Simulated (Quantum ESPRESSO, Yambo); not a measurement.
# CaF2 (Fluorite): G0W0 with Yambo, start to end, part 2 of 3

Wanted: ground state, empty states, screening and self-energy for CaF2 (Fluorite).

Quantum ESPRESSO 7.5 and Yambo 5.3.0; PBE and many-body steps on it, plane waves. Known limits of the many-body steps: not at the basis limit; coarse k mesh.

So far. Step 2 (Ground state): The gap is indirect, with the least direct gap 0.25 eV higher. Step 3 (Bands along the symmetry lines): The gap is 7.332 eV, as in the run before at this level.

## Step 4: Empty states on the mesh, 4×4×4 mesh, 141 bands

Level of this step: DFT, PBE, plane waves, norm-conserving pseudopotentials (Quantum ESPRESSO).

The sums over transitions need many empty states on a uniform mesh; this step solves for them.

pw.in reads:

```
&control
  calculation = 'nscf'
  prefix = 'x'
  outdir = 'o'
  pseudo_dir = 'pseudo'
/
&system
  ibrav = 0
  nat = 3
  ntyp = 2
  ecutwfc = 72.0
  nbnd = 141
  force_symmorphic = .true.
/
&electrons
  conv_thr = 1e-9
  electron_maxstep = 80
  diago_full_acc = .true.
  diago_thr_init = 5e-6
/
ATOMIC_SPECIES
  Ca 40.078 Ca.upf
  F 18.998 F.upf
CELL_PARAMETERS angstrom
  0.0000000000 2.7310000000 2.7310000000
  2.7310000000 0.0000000000 2.7310000000
  2.7310000000 2.7310000000 -0.0000000000
ATOMIC_POSITIONS crystal
  Ca 0.0000000000 0.0000000000 0.0000000000
  F 0.2500000000 0.2500000000 0.2500000000
  F 0.7500000000 0.7500000000 0.7500000000
K_POINTS automatic
  4 4 4 0 0 0
```

Run with:

```
> OMP_NUM_THREADS=1 mpirun -n 8 pw.x -nk 4 -in pw.in > pw.out
```

The program printed:

```text
[banner, memory and clock lines left out]
Program PWSCF v.7.5 starts

     Atomic positions and unit cell read from directory:
     o/x.save/

     Message from routine setup:
     using ibrav=0 with symmetry is DISCOURAGED, use correct ibrav instead

     bravais-lattice index     =            0
     lattice parameter (alat)  =       7.2985  a.u.
     unit-cell volume          =     274.9107 (a.u.)^3
     number of atoms/cell      =            3
     number of atomic types    =            2
     number of electrons       =        24.00
     number of Kohn-Sham states=          141
     kinetic-energy cutoff     =      72.0000  Ry
     charge density cutoff     =     288.0000  Ry
     Exchange-correlation= PBE
                           (   1   4   3   4   0   0   0)

     celldm(1)=   7.298533  celldm(2)=   0.000000  celldm(3)=   0.000000
     celldm(4)=   0.000000  celldm(5)=   0.000000  celldm(6)=   0.000000

     crystal axes: (cart. coord. in units of alat)
               a(1) = (   0.000000   0.707107   0.707107 )
               a(2) = (   0.707107   0.000000   0.707107 )
               a(3) = (   0.707107   0.707107  -0.000000 )

     reciprocal axes: (cart. coord. in units 2 pi/alat)
               b(1) = ( -0.707107  0.707107  0.707107 )
               b(2) = (  0.707107 -0.707107  0.707107 )
               b(3) = (  0.707107  0.707107 -0.707107 )
     Pseudo is Norm-conserving + core correction, Zval = 10.0
     Generated using ONCVPSP code by D. R. Hamann
     Using radial grid of 1766 points,  6 beta functions with:
     Pseudo is Norm-conserving + core correction, Zval =  7.0
     Generated using ONCVPSP code by D. R. Hamann
     Using radial grid of  832 points,  5 beta functions with:
     Ca               10.00    40.07800     Ca( 1.00)
     F                 7.00    18.99800     F ( 1.00)

     48 Sym. Ops., with inversion, found

   Cartesian axes

     site n.     atom                  positions (alat units)
         1        Ca     tau(   1) = (   0.0000000   0.0000000   0.0000000  )
         2        F      tau(   2) = (   0.3535534   0.3535534   0.3535534  )
         3        F      tau(   3) = (   1.0606602   1.0606602   1.0606602  )

     number of k points=     8
                       cart. coord. in units 2pi/alat
        k(    1) = (   0.0000000   0.0000000   0.0000000), wk =   0.0312500
        k(    2) = (   0.1767767   0.1767767  -0.1767767), wk =   0.2500000
        k(    3) = (  -0.3535534  -0.3535534   0.3535534), wk =   0.1250000
[...]
k(    7) = (  -0.7071068   0.0000000   0.0000000), wk =   0.0937500
        k(    8) = (  -0.7071068   0.3535534   0.0000000), wk =   0.1875000

     Dense  grid:    22659 G-vectors     FFT dimensions: (  40,  40,  40)

     The potential is recalculated from file :
     o/x.save/charge-density

     Starting wfcs are   13 randomized atomic wfcs +  128 random wfcs

     Band Structure Calculation

     End of band structure calculation

          k = 0.0000 0.0000 0.0000 (  2741 PWs)   bands (ev):

   -32.6355 -16.4595 -15.6891 -13.5664 -13.5664 -13.5664   1.3054   1.3054
     1.3054   3.1429   3.1429   3.1429  10.7279  12.5857  12.5857  14.6273
    14.6273  14.6273  20.3814  20.3814  20.3814  26.2920  27.0395  27.0395
[...]
[... 6 further rows ...]
[...]
118.3441 118.3441 119.5053 119.5053 123.0531

          k = 0.1768 0.1768-0.1768 (  2842 PWs)   bands (ev):

[...]
[... 6 further rows ...]
[...]
117.9973 119.7474 119.9192 119.9192 121.6112

          k =-0.3536-0.3536 0.3536 (  2824 PWs)   bands (ev):

[...]
75.2374  75.2374  75.9584  75.9584  77.1925  77.1925  79.2063  79.6744
     [... 6 further rows ...]
   113.6307 113.6307 114.9643 114.9643 115.0814 115.0814 116.1288 120.0812
   120.0812 120.6785 120.7921 122.2830 122.5807

          k = 0.3536 0.0000 0.0000 (  2858 PWs)   bands (ev):

     [... further k-points ...]

     highest occupied, lowest unoccupied level (ev):     3.3957   10.7279

     XML data file, pseudopotentials, collected wavefunctions
```

Run time: 7.7 s. Hardware: 8 MPI ranks of Arm Neoverse N1, shared host; peak memory 0.5 GiB; 61 s of CPU time.

Numbers from this step:

| Item | Value |
| --- | --- |
| gap | 7.332 eV |
| k of the valence top | 0, -0.5, -0.5 |
| k of the conduction bottom | 0, 0, 0 |
| least direct gap | 7.585 eV |
| k points computed | 8 |
| lowest point of the top converged band, above the valence top | 118.2156 eV |

On this mesh the gap is 7.332 eV.

## Step 5: Conversion and set-up

This step: Yambo 5.3.0; conversion and set-up on PBE, plane waves, norm-conserving pseudopotentials.

The states are converted to the many-body program's format and the q mesh is built.

Run with:

```
> (cd o/x.save; p2y > p2y.log; mv SAVE ../..); yambo > setup.log
```

The program printed:

```text
 Yambo, version 5.3.0

 [02] CORE Variables Setup
 =========================

  [02.01] Unit cells
  ==================

  Cell kind             :  FCC
  Atoms in the cell     :  Ca  F
  number of Ca atoms    :  1
  number of F  atoms    :  2

  List of atomic masses
  Mass of Ca    :  40.07800
  Mass of F     :  18.99800

  List of atomic coordinates    : [cc]
  Ca1       :  0.000000  0.000000  0.000000  order 1
  F1       :  2.580421  2.580421  2.580421  order 2
  F2       :  7.741263  7.741263  7.741263  order 3

  Alat factors          :  5.160842  5.160842  5.160842 [a.u.]
  Direct lattice volume :  274.9107 [a.u.]
  Direct lattice vectors:  A[ 1 ]  A[ 2 ]  A[ 3 ]
   A[ 1 ]:  0.000000  1.000000  1.000000  [iru]
   0.000000  5.160842  5.160842  [cc]
   A[ 2 ]:  1.000000  0.000000  1.000000  [iru]
   5.160842  0.000000  5.160842  [cc]
   A[ 3 ]:  1.000000  1.000000 -0.000000  [iru]
   5.160842  5.160842 -0.000000  [cc]

  Recip. lattice volume :  0.902294 [a.u.]
  Recip. lattice vectors:  B[ 1 ]  B[ 2 ]  B[ 3 ]
   B[ 1 ]: -0.500000  0.500000  0.500000  [iku]
  -0.608736  0.608736  0.608736  [cc]
   B[ 2 ]:  0.500000 -0.500000  0.500000  [iku]
   0.608736 -0.608736  0.608736  [cc]
   B[ 3 ]:  0.500000  0.500000 -0.500000  [iku]
   0.608736  0.608736 -0.608736  [cc]

  [02.02] Symmetries
  ==================

  Inversion symmetry    : yes
  Spatial inversion     : yes
  Inversion index       :  25
  K-space Time-reversal : no
  Magnetic symmetries   : no
  Group table correct   : yes
  Symmetries units      :  [cc]

   [S  1]:   1.0000     -0.23930E-16 -0.23930E-16 -0.23930E-16   1.0000      0.23930E-16  0.23930E-16  0.23930E-16   1.0000
   [S  2]:  -1.0000      0.23930E-16 -0.23930E-16  0.23930E-16  -1.0000      0.23930E-16 -0.23930E-16 -0.23930E-16   1.0000
   [S  3]:  -1.0000     -0.23930E-16  0.23930E-16  0.23930E-16   1.0000     -0.23930E-16 -0.23930E-16  0.23930E-16  -1.0000
[...]
[... 36 further rows ...]
   [S 47]: -0.23930E-16   1.0000      0.23930E-16  0.23930E-16 -0.23930E-16  -1.0000       1.0000      0.23930E-16 -0.23930E-16
   [S 48]: -0.23930E-16  -1.0000     -0.23930E-16  0.23930E-16  0.23930E-16   1.0000       1.0000     -0.23930E-16  0.23930E-16

  [02.03] Reciprocal space
  ========================

  nG shells         :  261
  nG charge         :  22659
  nG WFs            :   3507
  nC WFs            :  2874
  G-vecs. in first 26 shells:  [ Number ]
     1    9   15   27   51   59   65   89  113
    137   169   181   229   259   283   307   331   339
    387   411   459   531   537   561   609   645
  ...
  Shell energy in first 26 shells:  [ mHa ]
    0.00000      555.840      741.120      1482.24      2038.08      2223.36      2964.48      3520.32      3705.60
    4446.72      5002.56      5928.96      6484.80      6670.08      7411.20      7967.04      8152.32      8893.44
[...]
Grid dimensions      :   4   4   4
  K lattice UC volume  :  0.014098 [a.u.]

  IBZ K-points                                      :   8
  BZ  K-points                                      :   64

  K/Q-points units:
  rlu = crystal or reduced units; cc = cartesian coordinates; iku = interal k-units

  K [1]          [rlu]:  0.000000  0.000000  0.000000
         WF components:  2741
  K [2]          [rlu]: -0.38471E-18 -0.38471E-18  0.25000
         WF components:  2842
  K [3]          [rlu]:  0.76942E-18  0.76942E-18 -0.50000
         WF components:  2824
  K [4]          [rlu]:  0.17148E-17  0.25000      0.25000
         WF components:  2858
  K [5]          [rlu]:  0.11541E-17  0.25000     -0.50000
         WF components:  2843
  [... 2 further k-points ...]
  K [8]          [rlu]:  0.250000 -0.500000 -0.250000
         WF components:  2832

  [02.05] Energies & Occupations
  ==============================

  [X] === General ===
  [X] Electronic Temperature                        :  0.000000  0.000000 [eV K]
  [X] Bosonic    Temperature                        :  0.000000  0.000000 [eV K]
  [X] Finite Temperature mode                       : no
  [X] El. density                                   :  0.58914E+24 [cm-3]
  [X] Fermi Level                                   :  3.395673 [eV]

  [X] === Gaps and Widths ===
  [X] Conduction Band Min                           :  7.332257 [eV]
  [X] Valence Band Max                              :  0.000000 [eV]
  [X] Filled Bands                                  :  12
  [X] Empty Bands                                   :   13  141
  [X] Direct Gap                                    :  7.585009 [eV]
  [X] Direct Gap localized at k                     :  1
  [X] Indirect Gap                                  :  7.332257 [eV]
  [X] Indirect Gap between kpts                     :   7   1
  [X] Last valence band width                       :  0.829783 [eV]
  [X] 1st conduction band width                     :  2.070361 [eV]

  E @ K [1]:  [eV]
  -36.03113 -19.85520 -19.08481 -16.96209 -16.96209 -16.96209  -2.09024  -2.09024
[...]
occ @ K [1]
[...]
E @ K [2]:  [eV]
[...]
occ @ K [2]
[...]
E @ K [3]:  [eV]
[...]
occ @ K [3]
[...]
E @ K [4]:  [eV]
[...]
occ @ K [4]
[...]
E @ K [5]:  [eV]
[...]
occ @ K [5]
[...]
[... 2 further k-points ...]
  E @ K [8]:  [eV]
[...]
occ @ K [8]
[...]
2.000000  2.000000  2.000000  2.000000  0.000000  0.000000  0.000000  0.000000
   0.000000  0.000000  0.000000  0.000000  0.000000  0.000000  0.000000  0.000000

 [03] Transferred momenta grid and indexing
 ==========================================

 IBZ Q-points                                      :   8
 BZ  Q-points                                      :   64

 K/Q-points units:
 rlu = crystal or reduced units; cc = cartesian coordinates; iku = interal k-units

 Q [1]          [rlu]:  0.000000  0.000000  0.000000
 Q [2]          [rlu]:  0.45732E-17  0.45732E-17  0.25000
 Q [3]          [rlu]: -0.91463E-17 -0.91463E-17 -0.50000
[...]
Q [7]          [rlu]: -0.34296E-17 -0.50000     -0.50000
 Q [8]          [rlu]:  0.250000 -0.500000 -0.250000

  [03.01] X indexes
  =================

   [03.01.01] Sigma indexes
   ========================

 [06] Game Over & Game summary
```

Hardware: 1 MPI rank.

[end of part 2 of 3]

[Paths, hosts, dates, memory and timing lines, banners, echoed tables and standing remarks are left out of the program output.]

[Logs are printed without paths, hosts, clocks, repeated set-up lines and the standing remarks that a program may print on its own settings, such as how far it seeks lower states.]

[Runs of the session that timed out or met a known fault of the program may be left out.]

[Hosts, paths, dates, database ids (printed as entryN), source tags and the programs' standing remarks are cut or masked in the printed files.]
